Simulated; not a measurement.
## V_O-Ga_B in AlBO3 (R-3c), charge +2

How does the lattice of AlBO3 (R-3c) respond to V_O-Ga_B at charge +2, and which states lie at the filling edge? The model is a cell of 80 host atoms with 1 site emptied and Ga put on another atom's site.

Program: an electronic-structure code. Level of theory: plane-wave PAW DFT, PBEsol, HSE06 and PBE0 form with 0.308 exact exchange; relaxation and single points of a defect supercell at fixed charge in a uniform background. Results are calculated unless marked as measured.

This is a report of a sequence of runs, with most program output left out.

In doubt: the hybrid run may have settled on a false gap or state (step 3), so the values of those runs are not to be relied on.

### Step 1. Starting point

The cell holds 79 atoms: 16 Al, 15 B, 47 O and 1 Ga. Its edges and angles: a = 10.516 Å, b = 10.516 Å, c = 10.516 Å, α = 50.4°, β = 50.4°, γ = 50.4°. It derives from AlBO3 (space group R-3c). Nearest the centre at fractional (0.625, 0.548, 0.202): Ga62 at 0.69 Å, O79 at 1.83 Å, O26 at 1.83 Å, Al42 at 2.32 Å, Al70 at 2.32 Å, O28 at 2.63 Å, O67 at 2.63 Å, O46 at 2.68 Å. The cell carries charge +2.

Coordinates:

The host's dielectric constants go in as inputs: (3.35, 3.35, 3.06) for the electrons alone, (8.63, 8.63, 8.51) with the ions, computed on the host (DFPT, PBEsol).

The cell's shortest repeat is 9.0 Å.

Spin is on, and the cell's moment is fixed at 2 μB.

### Step 2. Relaxation, PBEsol

Each atom starts 0.05 Å or so off its site in a random direction: a symmetric start keeps its symmetry, and would miss off-centre moves and Jahn–Teller distortions. Forces are taken at one point at (¼, ¼, ¼). The cell holds 2 electrons fewer than the neutral one, with a uniform background that keeps it neutral on the whole. The moment is locked at 2 μB to get this spin state; other moments, where tried, are runs of their own.

qp2_M2.relax/input.yaml

```yaml
crystal:
  lattice:
    - [2.23765212, 1.29190906, 4.57913253]
    - [-2.23765212, 1.29190906, 4.57913253]
    - [0.0, -2.58381811, 4.57913253]
  atoms:
    - { symbol: Al, position: [0.0, 0.0, 0.0] }
    - { symbol: Al, position: [0.5, 0.5, 0.5] }
    - { symbol: B, position: [0.25, 0.25, 0.25] }
    - { symbol: B, position: [0.75, 0.75, 0.75] }
    - { symbol: O, position: [0.25, 0.941263, 0.558737] }
    - { symbol: O, position: [0.941263, 0.558737, 0.25] }
    - { symbol: O, position: [0.441263, 0.75, 0.058737] }
    - { symbol: O, position: [0.75, 0.058737, 0.441263] }
    - { symbol: O, position: [0.058737, 0.441263, 0.75] }
    - { symbol: O, position: [0.558737, 0.25, 0.941263] }
  supercell: [2, 2, 2]
  defects: [{ vacancy: 44 }, { substitution: { at: 62, symbol: Ga } }]
total_charge: 2
basis:
  ecutwfc: 420
  xc_grid: 2
hamiltonian:
  xc: pbesol
kpoints:
  mp_grid: { grid: [1, 1, 1], shift: [0.25, 0.25, 0.25] }
magnetization:
  spin_polarized: true
  initial_magnetization: 2
  spin_locking: { lock_magnetization: hard }
scf:
  occupations: { method: fixed }
  max_iter: 60
output:
  forces: true
  charged_corrections:
    epsilon: [3.35, 3.35, 3.06]
    static_epsilon: [8.63, 8.63, 8.51]
    defect_position: [0.625, 0.548024, 0.201976]
relax:
  f_tol: 0.02
  max_steps: 60
  random_displacement: { amplitude: 0.05, seed: 3095 }
checkpoint:
  write: "../qp2_M2.relax.run"
  compress: false
  write_wavefunctions: true
  write_every: 100000
```

Run with:

```console
$ dft run input.yaml --threads 32 --pin off --max-ram 84787MiB --backend cuda --events-out ev --progress --plain --runs-dir out --max-vram 78GiB
```

It took 10 s on 1 × NVIDIA GB200 with 32 threads of Arm Neoverse V2, shared host; peak memory 1.5 GiB; 49 s of CPU time.

Step by step:

```csv
step,energy less that of the first step (eV),largest force component (eV/Å)
1,0.0000,24.9507
2,-7.7884,8.6170
3,-10.1519,3.4424
4,-10.7080,0.3510
5,-10.7656,0.2020
6,-10.7861,0.1109
7,-10.7960,0.1157
8,-10.7998,0.0477
9,-10.8007,0.0335
10,-10.8008,0.0124
```

The atoms that moved most (Å, from the sites as typed, ahead of the random displacement, the mean shift of all atoms taken out):

```csv
atom,dx,dy,dz,length
Ga62,0.137,-0.251,0.418,0.506
Al70,-0.070,-0.210,0.117,0.250
O26,-0.224,0.038,-0.023,0.229
O79,0.125,0.183,0.012,0.222
Al42,0.163,-0.001,-0.150,0.221
O67,-0.071,-0.047,-0.170,0.190
Al21,0.057,0.100,-0.012,0.116
O38,-0.036,-0.072,0.082,0.115
```

The largest force component ends at 0.0124 eV/Å, within the tolerance of 0.02 eV/Å. The energy fell by 10.80 eV, counted from the randomly displaced start.

Neighbours of the ideal centre at the end:

```csv
atom,distance (Å)
Ga62,0.576
O79,2.026
O26,2.048
O67,2.444
O28,2.530
Al42,2.531
Al70,2.571
O68,2.623
O46,2.664
```

### Step 3. Geometry, HSE06

A change of functional changes the forces, most of all where a carrier localises, so the structure is relaxed again under HSE06.

The sampling is now the zone centre alone.

qp2_M2.hrelax/input.yaml

```yaml
crystal:
  checkpoint: "../qp2_M2.relax.run"
  host: checkpoint
total_charge: 2
basis:
  ecutwfc: 420
  xc_grid: 2
hamiltonian:
  xc: hse06
kpoints:
  mp_grid: { grid: [1, 1, 1] }
magnetization:
  spin_polarized: true
  initial_magnetization: 2
  spin_locking: { lock_magnetization: hard }
scf:
  occupations: { method: fixed }
  max_iter: 60
output:
  forces: true
  charged_corrections:
    epsilon: [3.35, 3.35, 3.06]
    static_epsilon: [8.63, 8.63, 8.51]
    defect_position: [0.625, 0.548024, 0.201976]
relax:
  f_tol: 0.03
  max_steps: 40
  escape_saddle: false
checkpoint:
  read: "../qp2_M2.relax.run"
  write: "../qp2_M2.hrelax.run"
  compress: false
  write_wavefunctions: true
  write_every: 100000
```

The job ended after 40 s (1 × NVIDIA GB200 with 32 threads; peak memory 1.8 GiB).

Relaxation path:

```csv
step,energy less that of the first step (eV),largest force component (eV/Å)
1,0.0000,0.7164
2,-0.1077,0.7933
3,-0.1838,0.4674
4,-0.2652,0.2555
5,-0.2809,0.1096
6,-0.2872,0.0598
7,-0.2881,0.0397
8,-0.2889,0.0208
```

The atoms that moved most (Å):

```csv
atom,dx,dy,dz,length
Ga62,0.053,0.026,0.122,0.136
O78,-0.028,-0.036,0.076,0.089
Al22,-0.025,-0.052,-0.064,0.086
Al41,-0.026,0.073,0.036,0.086
O68,-0.006,0.030,-0.053,0.061
Al21,0.013,0.031,-0.032,0.046
O25,0.038,0.008,-0.006,0.040
O58,-0.022,0.025,0.020,0.039
```

The largest force component ends at 0.0208 eV/Å, within the tolerance of 0.03 eV/Å. The energy fell by 0.29 eV.

The atoms nearest to the centre after the run:

```csv
atom,distance (Å)
Ga62,0.669
O79,2.013
O26,2.031
O67,2.459
Al42,2.550
O28,2.559
O68,2.573
Al70,2.576
```

### Step 4. Single point on the relaxed structure

This run also reports how far each state near the gap is spread, and the spin density at the nuclei.

qp2_M2.hyb/input.yaml

```yaml
crystal:
  checkpoint: "../qp2_M2.hrelax.run"
  host: checkpoint
total_charge: 2
basis:
  ecutwfc: 420
  xc_grid: 2
hamiltonian:
  xc: hse06
kpoints:
  mp_grid: { grid: [1, 1, 1] }
magnetization:
  spin_polarized: true
  initial_magnetization: 2
  spin_locking: { lock_magnetization: hard }
scf:
  occupations: { method: fixed }
  max_iter: 60
output:
  forces: true
  charged_corrections:
    epsilon: [3.35, 3.35, 3.06]
    static_epsilon: [8.63, 8.63, 8.51]
    defect_position: [0.625, 0.548024, 0.201976]
  eigenvalues: true
  eigenstates: { localisation: true }
  efg: {}
checkpoint:
  read: "../qp2_M2.hrelax.run"
  write: "../qp2_M2.hyb.run"
  compress: false
  write_wavefunctions: false
  write_every: 100000
```

The job ended after 9.6 s (1 × NVIDIA GB200 with 32 threads; peak memory 2.3 GiB; 97 s of CPU time).

States next to the filling edge at the first k-point, on the run's own zero (eigenstates.tsv). The participation number counts the atoms that a state is spread over, of 79; bands count from 0.

```csv
spin,band,energy (eV),occupation,participation,largest share on,share
down,186,5.742,1.00,18.0,O39,0.13
down,187,5.758,1.00,19.9,O76,0.10
down,188,5.787,1.00,20.7,O77,0.10
down,189,5.912,1.00,11.4,O79,0.24
down,190,6.007,1.00,24.7,O18,0.07
down,191,6.108,1.00,18.0,O79,0.19
down,192,7.684,0.00,2.1,O26,0.68
down,193,10.070,0.00,5.3,Ga62,0.40
down,194,13.993,0.00,20.1,B24,0.11
down,195,14.457,0.00,25.5,B52,0.11
down,196,14.543,0.00,31.1,B4,0.08
up,188,5.742,1.00,22.0,O76,0.10
up,189,5.750,1.00,20.6,O75,0.10
up,190,5.871,1.00,9.5,O79,0.26
up,191,6.008,1.00,25.5,O18,0.07
up,192,6.066,1.00,28.5,O79,0.12
up,193,7.548,1.00,5.5,Ga62,0.39
up,194,13.462,0.00,11.0,Al42,0.20
up,195,14.313,0.00,25.5,B44,0.11
up,196,14.491,0.00,31.1,B4,0.10
up,197,14.581,0.00,64.0,B24,0.04
up,198,14.768,0.00,21.9,B14,0.15
```

Under HSE06 at the zone centre alone, the highest filled state is spin up, spread over 6 of 79 atoms, and the lowest empty one, 0.14 eV above it, is spin down, spread over 2 of 79 atoms.

The largest moments in the atoms' spheres: O26 0.69, O78 0.08, Ga62 0.07, O79 0.07, O68 0.05, O67 0.04 μB.

Isotropic hyperfine couplings from the contact spin densities (Fermi contact term with core polarisation, no dipolar part), the largest:

```csv
atom,isotope,distance from the centre (Å),contact spin density (e/Å³),A (MHz)
Ga62,69Ga,0.67,18.2,1447.8
O26,17O,2.03,0.873,-39.2
Al70,27Al,2.58,0.321,27.7
O68,17O,2.57,0.551,-24.7
O67,17O,2.46,0.340,-15.3
O30,17O,2.76,0.272,-12.2
O79,17O,2.01,0.234,-10.5
Al42,27Al,2.55,0.121,10.4
Al22,27Al,3.01,-0.105,-9.1
O78,17O,3.10,0.186,-8.3
```

### Step 5. Single point

The energy is taken again at one point at (¼, ¼, ¼), on the same structure.

The sampling is now one point at (¼, ¼, ¼).

qp2_M2.hybq/input.yaml, as its differences from qp2_M2.hyb/input.yaml of step 4:

```diff
@@ -10,3 +10,3 @@
 kpoints:
-  mp_grid: { grid: [1, 1, 1] }
+  mp_grid: { grid: [1, 1, 1], shift: [0.25, 0.25, 0.25] }
 magnetization:
@@ -25,7 +25,5 @@
   eigenvalues: true
-  eigenstates: { localisation: true }
-  efg: {}
 checkpoint:
   read: "../qp2_M2.hrelax.run"
-  write: "../qp2_M2.hyb.run"
+  write: "../qp2_M2.hybq.run"
   compress: false
```

Elapsed: 13 s, on 1 × NVIDIA GB200 with 32 threads; peak memory 1.9 GiB.

Under HSE06 at one point at (¼, ¼, ¼) the largest force component on this structure is 0.03 eV/Å. Filled and empty levels lie 0.11 eV apart.

The largest moments in the atoms' spheres: O26 0.69, O78 0.08, O79 0.07, Ga62 0.07, O68 0.05, O67 0.04 μB.

### Step 6. Single point, PBE0 form with 0.308 exact exchange

PBE0 form with 0.308 exact exchange on the same structure is run to see how far the result rests on the functional; the sampling changes too, to the zone centre alone, so differences hold both changes.

The sampling is now the zone centre alone.

qp2_M2.hyb2/input.yaml, as its differences from qp2_M2.hybq/input.yaml of step 5:

```diff
@@ -8,5 +8,5 @@
 hamiltonian:
-  xc: hse06
+  xc: { preset: pbe0, exx: 0.308 }
 kpoints:
-  mp_grid: { grid: [1, 1, 1], shift: [0.25, 0.25, 0.25] }
+  mp_grid: { grid: [1, 1, 1] }
 magnetization:
@@ -27,3 +27,3 @@
   read: "../qp2_M2.hrelax.run"
-  write: "../qp2_M2.hybq.run"
+  write: "../qp2_M2.hyb2.run"
   compress: false
```

Wall time 6.4 s (1 × NVIDIA GB200 with 32 threads); peak memory 1.7 GiB; 19 s of CPU time.

Under PBE0 form with 0.308 exact exchange at the zone centre alone the largest force component on this structure is 0.16 eV/Å, so it isn't at rest in these settings. Filled and empty levels lie 1.53 eV apart, against 0.14 eV under HSE06 at the same k-points.

The largest moments in the atoms' spheres: O26 0.73, Ga62 0.07, O78 0.07, O79 0.06, O68 0.05, O67 0.04 μB.

From the caveats of place-levels on the PBE0 form with 0.308 exact exchange run of this state at the zone centre alone, each cut to its opening words:

- charge +2 (2 μB): how wide its charge is, is not read beside other atoms or cores, and a band state would take no correction
- charge +2 (2 μB): its only k-point is the zone centre, where a defect's energies can be off by tenths of an eV or more
- charge +2 (2 μB): the far atoms show a dipole or second moment of the defect's charge, for which the correction takes or leaves out 0.261 eV: further moments aren't read, and [...]
- charge +2 (2 μB): its sublattices stand up to 0.0264 Å off the host's, which by the two runs' forces adds about +0.01 eV to its energy against the host's, and moves the band [...]
- charge +2 (2 μB): its displacements don't fall off away from the defect: farther atoms stand 0.05 Å off the host's places
- charge +2 (2 μB): flagged: stability check not made

### Step 7. Summary of results

| Item | Value |
| --- | --- |
| charge | +2 |
| total moment | 2.00 μB, locked in the input |
| energy over the lowest state of this charge, uncorrected | 2.66 eV |
| energy gained in the first finished relaxation of this state as set up | 10.80 eV, from the randomly displaced start |
| largest displacement from the ideal sites (HSE06) | 0.61 Å, counted against the far atoms |
| atoms nearest to the centre (HSE06) | Ga 0.67, O 2.01, O 2.03, O 2.46, Al 2.55, O 2.56, O 2.57, Al 2.58 Å |
| correction by place-levels, image charge and alignment (PBE0 form with 0.308 exact exchange) | 1.11 eV |
| highest filled state at the first k-point | spin up, spread over 6 of 79 atoms |
| lowest empty state at the first k-point | 0.14 eV above it, spin down, spread over 2 of 79 atoms |
| largest moment in an atom's sphere | 0.69 μB on O26, 2.0 Å from the centre |
| largest contact hyperfine coupling | 1448 MHz (69Ga, Ga62) |
| largest moment in an atom's sphere | 0.69 μB on O26, 2.0 Å from the centre |
| largest moment in an atom's sphere | 0.73 μB on O26, 2.0 Å from the centre |

What this shows: At charge +2 the cell relaxes by 10.80 eV from its start (a figure that depends in part on that start) in its first finished relaxation; after the last one (HSE06) atoms stand up to 0.61 Å from the ideal sites; at the first k-point the highest filled state is spread over 6 of 79 atoms and the lowest empty one lies 0.14 eV above it. place-levels (PBE0 form with 0.308 exact exchange) holds charge +2 at 0 μB (lowest) and 2 μB (2.72 eV over the lowest), and puts (+3/+2) at 0.24 eV and (+2/+1) at 3.48 eV (no change of the lowest state) above the valence top, with a gap of 9.38 eV. Another run of this charge, with another spin or start, lies 2.66 eV lower under PBE0 form with 0.308 exact exchange at the zone centre alone, so this is not the ground state. The energy fell by 10.801 eV from the randomly displaced start; against the sites as typed, Ga62 ends farthest off, by 0.51 Å, once the mean shift is taken out. Under HSE06, first to last step the energy falls by 0.289 eV; the largest move, 0.14 Å, is that of Ga62. Limits: sampling at the zone centre alone can move energies of charged and open-shell states by tenths of an eV or more in cells of this size; the images are only 9.0 Å apart; the structures are those of HSE06; force components of up to 0.16 eV/Å remain in a run at the final settings.

[Logs are printed without paths, hosts, clocks, repeated set-up lines and the standing remarks that a program may print on its own settings, such as how far it seeks lower states.]

[Hosts, paths, dates, database ids (printed as entryN), source tags and the programs' standing remarks are cut or masked in the printed files.]

[A defect's name tells the site on which it was built; relaxed atoms can leave that site.]

[For some hosts the program warned that the k-mesh of the response run may be too coarse for force constants and the static dielectric constant; such warnings are not shown here.]
